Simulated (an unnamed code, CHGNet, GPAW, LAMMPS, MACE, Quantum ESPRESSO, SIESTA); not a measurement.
## Codes compared on liquid 46P2O5-23Na2O-23ZnO-8NiO (mol %) at 1800 K (59 atoms)

Aim: run liquid 46P2O5-23Na2O-23ZnO-8NiO (mol %) at 1800 K (59 atoms) in several programs and set results side by side. A plane-wave run serves as the reference.

Main program and level: Quantum ESPRESSO 7.5; Kohn-Sham DFT, PBE, SSSP efficiency 1.3.0 pseudopotentials, plane waves.

**1. Set-up**

The cell holds 59 atoms: 12 P, 6 Na, 3 Zn, 1 Ni and 37 O. Cell: a = 9.787 Å, b = 9.787 Å, c = 9.787 Å, α = 90.0°, β = 90.0°, γ = 90.0°. 59 atoms (12 P, 6 Na, 3 Zn, 1 Ni, 37 O) placed at random at 2.82 g/cm³, melted at 4000 K for 10 ps at fixed volume with the Morse and Coulomb pair potential with partial charges (Pedone, Malavasi, Menziani, Cormack and Segre, J. Phys. Chem. B 110, 11780 (2006)). Snapshot at the end of a hold of 10 ps at 1800 K and zero pressure.

**2. Plane-wave reference**

pw.in

```
&control
  calculation = 'scf'
  pseudo_dir = './pseudo'
  outdir = './tmp'
  disk_io = 'none'
  tprnfor = .true.
  tstress = .true.
/
&system
  ibrav = 0
  nat = 59
  ntyp = 5
  ecutwfc = 60
  ecutrho = 480
  nosym = .true.
  occupations = 'smearing'
  smearing = 'fd'
  degauss = 0.003675
  nspin = 2
  starting_magnetization(4) = 0.5
/
&electrons
  conv_thr = 2.9e-07
  electron_maxstep = 100
  mixing_beta = 0.2
  mixing_mode = 'local-TF'
  diagonalization = 'david'
/
ATOMIC_SPECIES
P 30.974 P.upf
Na 22.990 Na.upf
Zn 65.380 Zn.upf
Ni1 58.693 Ni.upf
O 15.999 O.upf
CELL_PARAMETERS angstrom
9.78720 0.00000 0.00000
0.00000 9.78720 0.00000
0.00000 0.00000 9.78720
ATOMIC_POSITIONS crystal
P 0.48065 0.70059 0.16640
P 0.28995 0.87238 0.33735
P 0.03351 0.74913 0.23716
P 0.13375 0.15711 0.17923
P 0.90767 0.20263 0.51924
P 0.79186 0.36634 0.00801
P 0.29735 0.61081 0.57078
P 0.03859 0.73463 0.69279
P 0.74248 0.16396 0.25281
P 0.73246 0.76972 0.34272
P 0.70032 0.24069 0.75607
P 0.27113 0.25554 0.91233
[... 43 atom lines left out ...]
O 0.60068 0.75482 0.24392
O 0.69878 0.88629 0.43515
O 0.76866 0.27762 0.14341
O 0.91426 0.75126 0.60486
K_POINTS gamma
```

Started as:

```
OMP_NUM_THREADS=1 mpirun -np 4 pw.x -in pw.in > output.txt
```

The log of the run:

```text
Program PWSCF
     gamma-point specific algorithms are used
     one sub-group per band group will be used
     scalapack distributed-memory algorithm (size of sub-group:  2*  2 procs)
     Parallelization info
     sticks:   dense  smooth     PW     G-vecs:    dense   smooth      PW
     Min        3266    1629    403               280918    99263   12375
     Max        3268    1632    406               280920    99272   12382
     Sum       13069    6525   1617              1123677   397079   49509
     bravais-lattice index     =            0
     lattice parameter (alat)  =      18.4951  a.u.
     unit-cell volume          =    6326.6235 (a.u.)^3
     number of atoms/cell      =           59
     number of atomic types    =            5
     number of electrons       =       414.00
[... lines left out ...]
     scf convergence threshold =      2.9E-07
[... lines left out ...]
     number of k points=     1  Fermi-Dirac smearing, width (Ry)=  0.0037
[... lines left out ...]
     total energy              =   -4014.35391665 Ry
[... lines left out ...]
     total energy              =   -4013.94200455 Ry
[... lines left out ...]
     total energy              =   -4013.35296784 Ry
[... lines left out ...]
     total energy              =   -4012.23170813 Ry
[... lines left out ...]
     total energy              =   -4012.23170806 Ry
[... lines left out ...]
          k = 0.0000 0.0000 0.0000 ( 24755 PWs)   bands (ev):
  -122.9691-122.9024-121.4811 -99.3460 -77.2169 -77.1753 -77.1311 -77.0934
[...]
9.5977   9.7065   9.8403   9.9334   9.9955  10.0522  10.1707  10.2208
    10.2970  10.4613  10.5893  10.6739  10.7409  10.7599  10.7862  10.8774
     the Fermi energy is     3.2246 ev
!    total energy              =   -4012.23170814 Ry
     estimated scf accuracy    <       0.00000016 Ry
     smearing contrib. (-TS)   =      -0.00274020 Ry
     internal energy E=F+TS    =   -4012.22896794 Ry
     The total energy is F=E-TS. E is the sum of the following terms:
     one-electron contribution =   -3472.83552307 Ry
     hartree contribution      =    1890.59040306 Ry
     xc contribution           =    -581.63950166 Ry
     ewald contribution        =   -1496.56445621 Ry
     one-center paw contrib.   =    -351.77989007 Ry
     total magnetization       =     1.93 Bohr mag/cell
     absolute magnetization    =     2.00 Bohr mag/cell
     convergence has been achieved in  37 iterations
     Forces acting on atoms (cartesian axes, Ry/au):
     atom    1 type  1   force =    -0.07566924    0.09533446   -0.12033628
     atom    2 type  1   force =    -0.08404020    0.14402448    0.24642247
     atom    3 type  1   force =     0.26301982   -0.14287130   -0.22682632
[...]
atom   58 type  5   force =     0.02886607    0.10893406   -0.04672212
     atom   59 type  5   force =    -0.01247763   -0.02470358   -0.00823644
     Total force =     1.210626     Total SCF correction =     0.001628
     Computing stress (Cartesian axis) and pressure
          total   stress  (Ry/bohr**3)                   (kbar)     P=       24.76
   0.00027133  -0.00000881   0.00001734           39.91       -1.30        2.55
  -0.00000881   0.00012339   0.00008937           -1.30       18.15       13.15
   0.00001734   0.00008937   0.00011029            2.55       13.15       16.22
     Message from routine punch:
     Nothing written, as per user request (disk_io='none')
```

Elapsed: 10 min, on 4 MPI ranks of Arm Neoverse V1, shared host; peak memory 3 GiB; 40 min of CPU time.

Banners, paths, timers and routine set-up lines are dropped from the logs unmarked, and long logs keep their key lines alone; longer cuts are marked.

Numbers from this run:

```
r.m.s. force component : 2.34 eV/Å
longest force          : 9.656 eV/Å
pressure               : 2.476 GPa
```

**3. Local order**

Pair distribution functions g(r), in bins of 0.2 Å:

| r (Å) | total | O-O | O-P | O-Na | O-Zn | O-Ni | P-P |
| --- | --- | --- | --- | --- | --- | --- | --- |
| 1.40 | 1.51 | 0.00 | 5.95 | 0.00 | 0.00 | 0.00 | 0.00 |
| 1.60 | 2.68 | 0.00 | 10.46 | 0.00 | 0.00 | 0.00 | 0.00 |
| 1.80 | 0.27 | 0.00 | 0.53 | 0.00 | 0.95 | 3.20 | 0.00 |
| 2.00 | 0.47 | 0.00 | 0.20 | 0.43 | 4.92 | 2.46 | 0.00 |
| 2.20 | 0.31 | 0.32 | 0.00 | 0.34 | 1.43 | 2.23 | 0.00 |
| 2.40 | 1.36 | 2.80 | 0.00 | 1.44 | 1.19 | 0.00 | 0.00 |
| 2.60 | 1.57 | 3.19 | 0.12 | 1.76 | 0.00 | 1.47 | 0.00 |
| 2.80 | 0.60 | 0.69 | 0.00 | 1.93 | 0.42 | 0.00 | 0.62 |
| 3.00 | 0.38 | 0.18 | 0.00 | 0.00 | 1.15 | 0.00 | 3.34 |
| 3.20 | 0.99 | 1.01 | 0.48 | 1.15 | 0.34 | 0.00 | 1.59 |
| 3.40 | 1.02 | 0.86 | 1.08 | 0.87 | 0.59 | 0.00 | 0.44 |
| 3.60 | 0.96 | 0.84 | 0.78 | 1.43 | 1.29 | 0.74 | 0.42 |
| 3.80 | 1.14 | 0.76 | 1.85 | 1.04 | 0.93 | 2.08 | 0.34 |
| 4.00 | 0.92 | 0.65 | 1.36 | 0.94 | 1.46 | 1.25 | 0.65 |
| 4.20 | 1.02 | 0.86 | 1.48 | 0.66 | 1.35 | 2.31 | 0.58 |
| 4.40 | 1.24 | 1.06 | 1.17 | 1.48 | 2.26 | 1.52 | 1.84 |
| 4.60 | 1.15 | 1.33 | 1.03 | 1.26 | 0.31 | 0.96 | 0.25 |
| 4.80 | 0.82 | 0.89 | 0.55 | 0.96 | 0.73 | 0.44 | 0.67 |

**4. What was run beside it**

The programs:
- CHGNet: machine-learned potential, published weights.
- GPAW 26.7.0: PAW with atomic orbitals (LCAO), plane waves or a real-space grid of spacing h.
- MACE: machine-learned potential, published weights.
- SIESTA 5.4.2: numerical atomic orbitals, whose automatically made sets are far from complete, with PseudoDojo norm-conserving potentials that we converted to its format (checked against plane waves on the same files for H, C, O, Si, Ge and Ca alone); labels give functional, basis size, energy shift and mesh cutoff.

All use the same cell and atoms; the electronic-structure runs use the same k-mesh, and an electronic temperature of 580 K (0.05 eV) where levels are smeared.

Differences are against the plane-wave reference, forces as r.m.s. over components; share is that over the reference's r.m.s. force, slope the least-squares factor from reference forces to these. Total energies of different programs have different zeros and aren't compared.

| run | Δ force, r.m.s. (meV/Å) | share (%) | slope | Δ pressure (GPa) | cores | CPU time | memory (GiB) |
| --- | --- | --- | --- | --- | --- | --- | --- |
| reference | - | - | - | - | 4 | 40 min | 3.0 |
| CHGNet r2SCAN potential | 638 | 27.3 | 0.824 | -4.70 | 1 | - | - |
| GPAW PBE, LCAO dzp, h 0.18 Å | 546 | 23.3 | 1.110 | - | 1 | - | - |
| GPAW PBE, LCAO szp(dzp), h 0.18 Å (coarse) | 684 | 29.2 | 1.152 | - | 1 | - | - |
| GPAW PBE, grid h 0.24 Å (coarse) | 249 | 10.6 | 1.019 | - | 2 | - | - |
| MACE MP-0b2 small potential | 367 | 15.7 | 0.897 | -0.937 | 1 | - | - |
| MACE MPA-0 medium potential | 267 | 11.4 | 0.932 | -1.01 | 1 | - | - |
| SIESTA PBE, DZP, shift 0.01 Ry, mesh 500 Ry | 302 | 12.9 | 1.049 | 0.0858 | 2 | - | - |
| SIESTA PBE, SZP, shift 0.01 Ry, mesh 500 Ry (coarse) | 996 | 42.6 | 1.276 | 4.82 | 2 | - | - |

Rows marked coarse were listed beforehand as settings not expected to be converged; some can still land near the reference.

CPU time is summed over cores on a shared host, where runs went side by side, so it is rough. Memory under MPI is the largest rank's times the ranks.

Runs without a result: SIESTA PBE, SZ, shift 0.01 Ry, mesh 500 Ry (cut off at its time limit).

**5. Results**

```
reference r.m.s. force component                       : 2.34 eV/Å
nearest in forces                                      : a tie at 11 % of 2 runs: GPAW PBE, grid h 0.24 Å (coarse); MACE MPA-0 medium potential
farthest in forces                                     : SIESTA PBE, SZP, shift 0.01 Ry, mesh 500 Ry (coarse), 43 %
```

What this shows: The PBE runs in local orbitals, coarse settings apart, differ by 13 % (SIESTA PBE, DZP, shift 0.01 Ry, mesh 500 Ry) to 23 % (GPAW PBE, LCAO dzp, h 0.18 Å); basis, grid and potentials can all enter. Machine-learned potentials differ by 11 % (MACE MPA-0 medium potential) to 27 % (CHGNet r2SCAN potential); they were trained on other programs' data, some at another functional, the PBE(+U) sets with a Hubbard term on some transition metals in oxides and fluorides. SIESTA PBE, DZP, shift 0.01 Ry, mesh 500 Ry needed 93 SCF steps. Runs with settings chosen to be coarse differ by 11 % (GPAW PBE, grid h 0.24 Å) to 43 % (SIESTA PBE, SZP, shift 0.01 Ry, mesh 500 Ry), their programs' other errors included. SIESTA PBE, SZP, shift 0.01 Ry, mesh 500 Ry stiffens the forces by a factor of 1.28 while following their directions (correlation 0.969); the slopes of the 2 SIESTA runs lie between 1.05 and 1.28. In pressure, SIESTA PBE, SZP, shift 0.01 Ry, mesh 500 Ry misses by +4.8 GPa, at the same functional. In the reference: levels near the Fermi energy are neither full nor empty under the smearing, so no gap is quoted. The potentials hold different valence shells: 414 electrons in the reference, 376 in GPAW; this bears on differences. The reference's pressure holds the uncorrected Pulay stress of its 60 Ry basis, so small pressure differences, and their order, may be the reference's own error. The frame stands for 1800 K, but pressures are static and levels are smeared at 580 K, under the temperature of the frame, which matters where levels are partly filled. Machine-learned potentials mimic data converged in k, so the reference's own k-point error enters their differences. The network of bonds at the start is that of the classical potential that made the cell, and needn't be the one that DFT or experiment would give. The electronic-structure runs sample only Γ, in a cell whose shortest periodic width is 10 Å.

[Also dropped from logs without a mark: logging warnings of Python, and SIESTA's first energy breakdown and zero terms.]

[Logs are printed without paths, hosts, clocks, repeated set-up lines and the standing remarks that a program may print on its own settings, such as how far it seeks lower states.]

[Hosts, paths, dates, database ids (printed as entryN), source tags and the programs' standing remarks are cut or masked in the printed files.]
